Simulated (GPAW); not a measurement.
# Core-hole calculation of the In K edge in InCl (Cmcm)

What does one-electron theory with a core hole give for the In K edge of InCl (Cmcm)?

Calculated with GPAW 26.7.0; X-ray absorption from dipole matrix elements to empty bands, plane-wave PAW LDA.

Report form: the programs' logs are mostly left out.

## Step 1: The structure

The structure is orthorhombic, space group Cmcm (No. 63). Conventional cell: a = 4.327 Å, b = 12.215 Å, c = 4.434 Å, α = 90.00°, β = 90.00°, γ = 90.00°. Nearest to In lie 5 Cl at 2.82 to 3.16 Å. Cl has 5 In at 2.82 to 3.16 Å nearest. Farther neighbours and most contacts between anions are not listed.

## Step 2: The field without a hole

The ground state comes first: it tells whether the system has a gap, which decides how the excited electron is treated.

scf.py

```python
import numpy as np
from ase import Atoms
from ase.parallel import parprint, paropen
from gpaw import GPAW, PW, FermiDirac, Mixer, MixerDif, setup_paths
from gpaw.test import gen
setup_paths.insert(0, '.')
gen('In', name='nch1s', xcname='LDA', corehole=(1, 0, 0), write_xml=True)
from gpaw.mpi import world
world.barrier()

atoms = Atoms('In2Cl2',
    cell=[[2.16343599, -6.10763665, 0],
     [2.16343599, 6.10763665, 0],
     [0, 0, 4.43369647]],
    scaled_positions=[[0.60969874, 0.39030126, 0.25],
     [0.39030126, 0.60969874, 0.75],
     [0.1595731, 0.8404269, 0.75],
     [0.8404269, 0.1595731, 0.25]],
    pbc=True)
atoms.calc = calc = GPAW(legacy_gpaw=True, mode=PW(430), xc='LDA', setups={0: 'nch1s'},
    kpts={'size': (6, 6, 6), 'gamma': True}, occupations=FermiDirac(0.05),
    charge=0, mixer=Mixer(0.1, 5, 50), maxiter=150,
    convergence={'density': 0.0001}, txt='scf.txt')
energy = atoms.get_potential_energy() + calc.get_reference_energy()
ef = calc.get_fermi_level()
out = dict(energy=energy, fermi=ef, forces=atoms.get_forces().tolist())
parprint(f'all-electron energy {energy:.4f} eV, Fermi level {ef:.4f} eV')
ev = np.array([[calc.get_eigenvalues(k, s) for k in range(len(calc.get_ibz_k_points()))] for s in range(calc.get_number_of_spins())])
out['homo'], out['lumo'], out['counts'] = ev[ev < ef].max(), ev[ev > ef].min(), sorted(set((ev < ef).sum((0, 2)).tolist()))
out['filled'] = (ev[:, 0] < ef).sum(1).tolist()
import json
with paropen('out.json', 'w') as f:
    json.dump(out, f)
```

On the command line:

```sh
$ OMP_NUM_THREADS=1 mpirun -n 4 gpaw python scf.py
```

Wall time 25 s (4 MPI ranks of Arm Neoverse V1, shared host); peak memory 0.22 GiB; 98 s of CPU time.

The mesh shows a gap of 1.09 eV, so the hole is first treated in a charged cell, without the excited electron.

## Step 3: Spectrum without a core hole, In atom 1

This cheap baseline ignores the attraction of the hole: it shows the absorber's empty states as they are in the ground state. The data set with a hole of occupation 0 only carries the core orbital.

The absorber has 1 Cl at 2.82 Å and 4 Cl at 3.16 Å (distorted square pyramidal, site symmetry m2m).

xas.py

```python
import numpy as np
from ase import Atoms
from ase.parallel import parprint, paropen
from gpaw import GPAW, PW, FermiDirac, Mixer, MixerDif, setup_paths
from gpaw.test import gen
setup_paths.insert(0, '.')
gen('In', name='nch1s', xcname='LDA', corehole=(1, 0, 0), write_xml=True)
from gpaw.mpi import world
world.barrier()

atoms = Atoms('In2Cl2',
    cell=[[2.16343599, -6.10763665, 0],
     [2.16343599, 6.10763665, 0],
     [0, 0, 4.43369647]],
    scaled_positions=[[0.60969874, 0.39030126, 0.25],
     [0.39030126, 0.60969874, 0.75],
     [0.1595731, 0.8404269, 0.75],
     [0.8404269, 0.1595731, 0.25]],
    pbc=True)
atoms.calc = calc = GPAW(legacy_gpaw=True, mode=PW(430), xc='LDA', setups={0: 'nch1s'},
    kpts={'size': (6, 6, 6), 'gamma': True}, occupations=FermiDirac(0.02),
    charge=0, mixer=Mixer(0.1, 5, 50), maxiter=150,
    convergence={'density': 0.0001}, txt='scf.txt')
energy = atoms.get_potential_energy() + calc.get_reference_energy()
ef = calc.get_fermi_level()
out = dict(energy=energy, fermi=ef, forces=atoms.get_forces().tolist())
parprint(f'all-electron energy {energy:.4f} eV, Fermi level {ef:.4f} eV')
ev = np.array([[calc.get_eigenvalues(k, s) for k in range(len(calc.get_ibz_k_points()))] for s in range(calc.get_number_of_spins())])
out['homo'], out['lumo'], out['counts'] = ev[ev < ef].max(), ev[ev > ef].min(), sorted(set((ev < ef).sum((0, 2)).tolist()))
out['filled'] = (ev[:, 0] < ef).sum(1).tolist()

from ase.units import Ha
from gpaw.xas import dipole_matrix_elements
nb = int(calc.get_number_of_electrons() / 2) + 73
top, nb = nb, nb + 8 + nb // 12
nscf = calc.fixed_density(kpts={'size': (3, 3, 3), 'gamma': True}, nbands=nb,
    convergence={'bands': top, 'eigenstates': 1e-5}, maxiter=60, txt='nscf.txt')
cell = atoms.cell.array
ops = [cell.T @ U.T @ np.linalg.inv(cell.T) for U in nscf.wfs.kd.symmetry.op_scc]
filled = [20]  # bands filled in the ground state, by spin
E = np.arange(-25, 34, 0.1)
fwhm = np.interp(E, [4, 25], [7.91, 7.91])
Y, X, zero, highest = 0, 0, 1e9, 1e9
for spin in range(nscf.get_number_of_spins()):
    wfs = nscf.wfs
    A = dipole_matrix_elements(wfs.setups[0])
    eps = np.zeros((wfs.kd.nibzkpts, nb))
    d = np.zeros((3, A.shape[1], wfs.kd.nibzkpts, nb), complex)
    for kpt in wfs.kpt_u:
        if kpt.s == spin and 0 in kpt.P_ani:
            eps[kpt.k] = kpt.eps_n * Ha
            d[:, :, kpt.k] = (kpt.weight * wfs.nspins / 2) ** 0.5 * np.inner(A, kpt.P_ani[0])
    world.sum(eps)
    world.sum(d)
    T = np.einsum('amkn,bmkn->abkn', d, d.conj()).real
    T = sum(np.einsum('ai,ijkn,bj->abkn', R, T, R) for R in ops) / len(ops)
    empty = np.ones_like(eps, bool) & (np.arange(nb) >= filled[spin])
    zero, highest = min(zero, eps[empty].min()), min(highest, eps[:, top - 1].min())
    lines = [(eps, T, empty)] if spin == 0 else lines + [(eps, T, empty)]
for eps, T, empty in lines:
    f = np.einsum('aakn->akn', T).reshape(3, -1)
    x = eps.ravel() - zero
    w = np.interp(x, E, fwhm) / 2.35482
    g = np.exp(-0.5 * ((E[:, None] - x) / w) ** 2) / (w * (2 * np.pi) ** 0.5)
    Y = Y + (f * empty.ravel()) @ g.T
    X = X + (f * ~empty.ravel()) @ g.T
out.update(E=E.round(2).tolist(), xas=Y.tolist(), xes=X.tolist(), zero=zero, valid=highest - zero, nk=len(eps), nb=nb)
for i in range(0, len(E), 10):
    parprint(f'{E[i]:7.2f}', *(f'{v:10.3e}' for v in Y[:, i]))
import json
with paropen('out.json', 'w') as f:
    json.dump(out, f)
```

On the command line:

```sh
$ OMP_NUM_THREADS=1 mpirun -n 4 gpaw python xas.py
```

Wall time 39 s (4 MPI ranks); peak memory 0.25 GiB.

The In K spectrum, In atom 1, no core hole (energy from the lowest empty level; intensity scaled to a mean of 1 over the first 20 eV; polarised curves are means over the symmetry-equivalent atoms):

```
E (eV)  isotropic  ε ∥ x  ε ∥ y  ε ∥ z
  -2.0       0.51   0.56   0.44   0.53
  -1.4       0.63   0.69   0.54   0.65
  -0.8       0.75   0.82   0.66   0.77
  -0.2       0.87   0.95   0.77   0.90
   0.4       0.99   1.07   0.89   1.02
   1.0       1.10   1.18   1.00   1.13
   1.6       1.19   1.26   1.10   1.22
   2.2       1.26   1.31   1.19   1.29
   2.8       1.31   1.34   1.26   1.33
   3.4       1.32   1.33   1.31   1.34
   4.0       1.32   1.30   1.33   1.33
   4.6       1.29   1.24   1.33   1.29
   5.2       1.24   1.18   1.31   1.24
   5.8       1.18   1.10   1.28   1.17
   6.4       1.12   1.04   1.23   1.10
   7.0       1.06   0.97   1.17   1.03
   7.6       1.00   0.92   1.10   0.97
   8.2       0.95   0.89   1.04   0.91
   8.8       0.90   0.87   0.98   0.86
   9.4       0.87   0.86   0.92   0.83
  10.0       0.85   0.86   0.88   0.81
  10.6       0.84   0.87   0.84   0.81
  11.2       0.83   0.88   0.81   0.81
  11.8       0.84   0.90   0.79   0.82
  12.4       0.84   0.91   0.78   0.84
  13.0       0.86   0.93   0.78   0.86
  13.6       0.87   0.94   0.78   0.88
  14.2       0.88   0.94   0.79   0.90
  14.8       0.89   0.94   0.81   0.92
  15.4       0.90   0.94   0.83   0.93
  16.0       0.90   0.93   0.85   0.93
  16.6       0.91   0.92   0.87   0.93
  17.2       0.91   0.90   0.90   0.92
  17.8       0.90   0.88   0.92   0.91
  18.4       0.90   0.86   0.94   0.90
  19.0       0.89   0.84   0.96   0.88
  19.6       0.89   0.83   0.97   0.87
  20.2       0.89   0.81   0.98   0.86
  20.8       0.88   0.80   0.99   0.86
  21.4       0.88   0.80   0.99   0.85
  22.0       0.88   0.80   0.98   0.86
  22.6       0.88   0.81   0.97   0.86
  23.2       0.88   0.82   0.95   0.87
  23.8       0.88   0.84   0.93   0.88
  24.4       0.88   0.85   0.90   0.89
  25.0       0.88   0.87   0.87   0.90
  25.6       0.87   0.89   0.83   0.90
  26.2       0.87   0.90   0.79   0.90
  26.8       0.86   0.92   0.76   0.90
  27.4       0.85   0.93   0.73   0.90
  28.0       0.84   0.93   0.70   0.89
  28.6       0.84   0.94   0.69   0.89
  29.2       0.83   0.94   0.68   0.88
  29.8       0.83   0.94   0.67   0.87
  30.4       0.83   0.93   0.68   0.87
  31.0       0.83   0.93   0.70   0.86
  31.6       0.83   0.92   0.72   0.86
```

Main maxima below 29 eV (height): 3.6 eV (1.33) and 16.8 eV (0.91). A K edge sees empty p states on the absorber.

The same matrix elements for filled bands give the In K emission of In atom 1 (ground-state approximation; energy from the lowest empty level, largest value 1):

```
E (eV)  emission
-24.00      0.00
-23.25      0.00
-22.50      0.00
-21.75      0.01
-21.00      0.01
-20.25      0.01
-19.50      0.01
-18.75      0.02
-18.00      0.02
-17.25      0.02
-16.50      0.02
-15.75      0.03
-15.00      0.03
-14.25      0.04
-13.50      0.05
-12.75      0.08
-12.00      0.11
-11.25      0.17
-10.50      0.24
 -9.75      0.33
 -9.00      0.44
 -8.25      0.57
 -7.50      0.69
 -6.75      0.81
 -6.00      0.91
 -5.25      0.97
 -4.50      1.00
 -3.75      0.98
 -3.00      0.92
 -2.25      0.83
 -1.50      0.71
 -0.75      0.59
  0.00      0.46
  0.75      0.35
  1.50      0.25
  2.25      0.17
  3.00      0.12
```

Emission maxima: -4.4 eV (1.00).

## Step 4: Supercell without a hole, the energy reference

The photon energy needs a difference of total energies, so the cell and mesh of the coming hole run are first run without a hole.

scf.py, as its differences from that of step 2:

```diff
@@ -10,13 +10,25 @@
 
-atoms = Atoms('In2Cl2',
-    cell=[[2.16343599, -6.10763665, 0],
-     [2.16343599, 6.10763665, 0],
-     [0, 0, 4.43369647]],
-    scaled_positions=[[0.60969874, 0.39030126, 0.25],
-     [0.39030126, 0.60969874, 0.75],
-     [0.1595731, 0.8404269, 0.75],
-     [0.8404269, 0.1595731, 0.25]],
+atoms = Atoms('In8Cl8',
+    cell=[[2.16343599, -6.10763665, 4.43369647],
+     [2.16343599, 6.10763665, 4.43369647],
+     [-8.65374395, 0, 0]],
+    scaled_positions=[[0.23469874, 0.01530126, 0.8125],
+     [0.73469874, 0.51530126, 0.0625],
+     [0.23469874, 0.01530126, 0.3125],
+     [0.73469874, 0.51530126, 0.5625],
+     [0.26530126, 0.48469874, 0.9375],
+     [0.76530126, 0.98469874, 0.1875],
+     [0.26530126, 0.48469874, 0.4375],
+     [0.76530126, 0.98469874, 0.6875],
+     [0.0345731, 0.7154269, 0.9375],
+     [0.5345731, 0.2154269, 0.1875],
+     [0.0345731, 0.7154269, 0.4375],
+     [0.5345731, 0.2154269, 0.6875],
+     [0.4654269, 0.7845731, 0.8125],
+     [0.9654269, 0.2845731, 0.0625],
+     [0.4654269, 0.7845731, 0.3125],
+     [0.9654269, 0.2845731, 0.5625]],
     pbc=True)
 atoms.calc = calc = GPAW(legacy_gpaw=True, mode=PW(430), xc='LDA', setups={0: 'nch1s'},
-    kpts={'size': (6, 6, 6), 'gamma': True}, occupations=FermiDirac(0.05),
+    kpts={'size': (2, 2, 2), 'gamma': True}, occupations=FermiDirac(0.02),
     charge=0, mixer=Mixer(0.1, 5, 50), maxiter=150,
```

On the command line:

```sh
$ OMP_NUM_THREADS=1 mpirun -n 4 gpaw python scf.py
```

Elapsed: 62 s, on 4 MPI ranks; peak memory 0.39 GiB.

Reference energy: -1378883.862 eV with the cores included.

## Step 5: Spectrum with FCH, In atom 1

The holes are 7.9 Å apart. In GPAW the data set carries the hole's charge, so charge=0 means a charged cell and charge=-1 a neutral one. The excited electron is left out and a uniform background balances the charge. After the field has converged, empty bands are computed with the density fixed and the dipole matrix elements are summed.

xas.py, as its differences from that of step 3:

```diff
@@ -6,3 +6,3 @@
 setup_paths.insert(0, '.')
-gen('In', name='nch1s', xcname='LDA', corehole=(1, 0, 0), write_xml=True)
+gen('In', name='fch1s', xcname='LDA', corehole=(1, 0, 1), write_xml=True)
 from gpaw.mpi import world
@@ -10,13 +10,25 @@
 
-atoms = Atoms('In2Cl2',
-    cell=[[2.16343599, -6.10763665, 0],
-     [2.16343599, 6.10763665, 0],
-     [0, 0, 4.43369647]],
-    scaled_positions=[[0.60969874, 0.39030126, 0.25],
-     [0.39030126, 0.60969874, 0.75],
-     [0.1595731, 0.8404269, 0.75],
-     [0.8404269, 0.1595731, 0.25]],
+atoms = Atoms('In8Cl8',
+    cell=[[2.16343599, -6.10763665, 4.43369647],
+     [2.16343599, 6.10763665, 4.43369647],
+     [-8.65374395, 0, 0]],
+    scaled_positions=[[0.23469874, 0.01530126, 0.8125],
+     [0.73469874, 0.51530126, 0.0625],
+     [0.23469874, 0.01530126, 0.3125],
+     [0.73469874, 0.51530126, 0.5625],
+     [0.26530126, 0.48469874, 0.9375],
+     [0.76530126, 0.98469874, 0.1875],
+     [0.26530126, 0.48469874, 0.4375],
+     [0.76530126, 0.98469874, 0.6875],
+     [0.0345731, 0.7154269, 0.9375],
+     [0.5345731, 0.2154269, 0.1875],
+     [0.0345731, 0.7154269, 0.4375],
+     [0.5345731, 0.2154269, 0.6875],
+     [0.4654269, 0.7845731, 0.8125],
+     [0.9654269, 0.2845731, 0.0625],
+     [0.4654269, 0.7845731, 0.3125],
+     [0.9654269, 0.2845731, 0.5625]],
     pbc=True)
-atoms.calc = calc = GPAW(legacy_gpaw=True, mode=PW(430), xc='LDA', setups={0: 'nch1s'},
-    kpts={'size': (6, 6, 6), 'gamma': True}, occupations=FermiDirac(0.02),
+atoms.calc = calc = GPAW(legacy_gpaw=True, mode=PW(430), xc='LDA', setups={0: 'fch1s'},
+    kpts={'size': (2, 2, 2), 'gamma': True}, occupations=FermiDirac(0.02),
     charge=0, mixer=Mixer(0.1, 5, 50), maxiter=150,
@@ -33,5 +45,5 @@
 from gpaw.xas import dipole_matrix_elements
-nb = int(calc.get_number_of_electrons() / 2) + 73
+nb = int(calc.get_number_of_electrons() / 2) + 281
 top, nb = nb, nb + 8 + nb // 12
-nscf = calc.fixed_density(kpts={'size': (3, 3, 3), 'gamma': True}, nbands=nb,
+nscf = calc.fixed_density(kpts={'size': (2, 2, 2), 'gamma': True}, nbands=nb,
     convergence={'bands': top, 'eigenstates': 1e-5}, maxiter=60, txt='nscf.txt')
@@ -39,4 +51,4 @@
 ops = [cell.T @ U.T @ np.linalg.inv(cell.T) for U in nscf.wfs.kd.symmetry.op_scc]
-filled = [20]  # bands filled in the ground state, by spin
-E = np.arange(-25, 34, 0.1)
+filled = [80]  # bands filled in the ground state, by spin
+E = np.arange(-6, 34, 0.1)
 fwhm = np.interp(E, [4, 25], [7.91, 7.91])
```

On the command line:

```sh
$ OMP_NUM_THREADS=1 mpirun -n 4 gpaw python xas.py
```

Run time: 7.2 min. Hardware: 4 MPI ranks; peak memory 0.74 GiB; 29 min of CPU time.

The In K spectrum, In atom 1, full core hole (charged cell) (energy from the lowest empty level; intensity scaled to a mean of 1 over the first 20 eV; polarised curves are means over the symmetry-equivalent atoms):

```
E (eV)  isotropic  ε ∥ x  ε ∥ y  ε ∥ z
 -2.00       1.05   1.16   0.93   1.06
 -1.25       1.23   1.35   1.11   1.25
 -0.50       1.39   1.50   1.27   1.40
  0.25       1.50   1.59   1.40   1.51
  1.00       1.56   1.62   1.49   1.57
  1.75       1.56   1.58   1.53   1.56
  2.50       1.50   1.49   1.52   1.51
  3.25       1.41   1.36   1.47   1.41
  4.00       1.30   1.22   1.39   1.28
  4.75       1.17   1.07   1.28   1.15
  5.50       1.05   0.95   1.17   1.02
  6.25       0.94   0.86   1.06   0.91
  7.00       0.86   0.79   0.96   0.82
  7.75       0.80   0.77   0.88   0.77
  8.50       0.77   0.76   0.81   0.74
  9.25       0.76   0.78   0.76   0.73
 10.00       0.76   0.81   0.74   0.74
 10.75       0.78   0.84   0.72   0.77
 11.50       0.80   0.87   0.72   0.80
 12.25       0.83   0.90   0.74   0.84
 13.00       0.85   0.92   0.76   0.87
 13.75       0.87   0.93   0.78   0.90
 14.50       0.88   0.92   0.81   0.91
 15.25       0.89   0.91   0.84   0.92
 16.00       0.89   0.89   0.88   0.91
 16.75       0.89   0.86   0.90   0.90
 17.50       0.88   0.84   0.93   0.88
 18.25       0.88   0.81   0.95   0.87
 19.00       0.87   0.80   0.96   0.86
 19.75       0.87   0.79   0.96   0.85
 20.50       0.86   0.79   0.95   0.85
 21.25       0.86   0.79   0.94   0.85
 22.00       0.86   0.81   0.92   0.86
 22.75       0.86   0.83   0.90   0.86
 23.50       0.86   0.85   0.86   0.87
 24.25       0.86   0.87   0.83   0.88
 25.00       0.85   0.90   0.79   0.88
 25.75       0.85   0.91   0.75   0.88
 26.50       0.84   0.92   0.72   0.87
 27.25       0.83   0.93   0.69   0.87
 28.00       0.82   0.93   0.68   0.87
 28.75       0.82   0.92   0.67   0.86
 29.50       0.81   0.91   0.67   0.86
 30.25       0.82   0.90   0.69   0.86
 31.00       0.82   0.88   0.72   0.86
 31.75       0.83   0.87   0.75   0.86
```

Main maxima below 29 eV (height): 1.4 eV (1.56) and 15.8 eV (0.89). 

[end of part 1 of 2]

[Logs are printed without paths, hosts, clocks, repeated set-up lines and the standing remarks that a program may print on its own settings, such as how far it seeks lower states.]

[Hosts, paths, dates, database ids (printed as entryN), source tags and the programs' standing remarks are cut or masked in the printed files.]

[Lists of maxima count a maximum above −3 eV only where it reaches 4 % of the highest in the window and stands out from its surroundings by 2 % of it (1.5 % where it reaches 55 %); shoulders and weaker maxima are passed over, and of the rest the first, up to two pre-edge ones and the few strongest are named.]
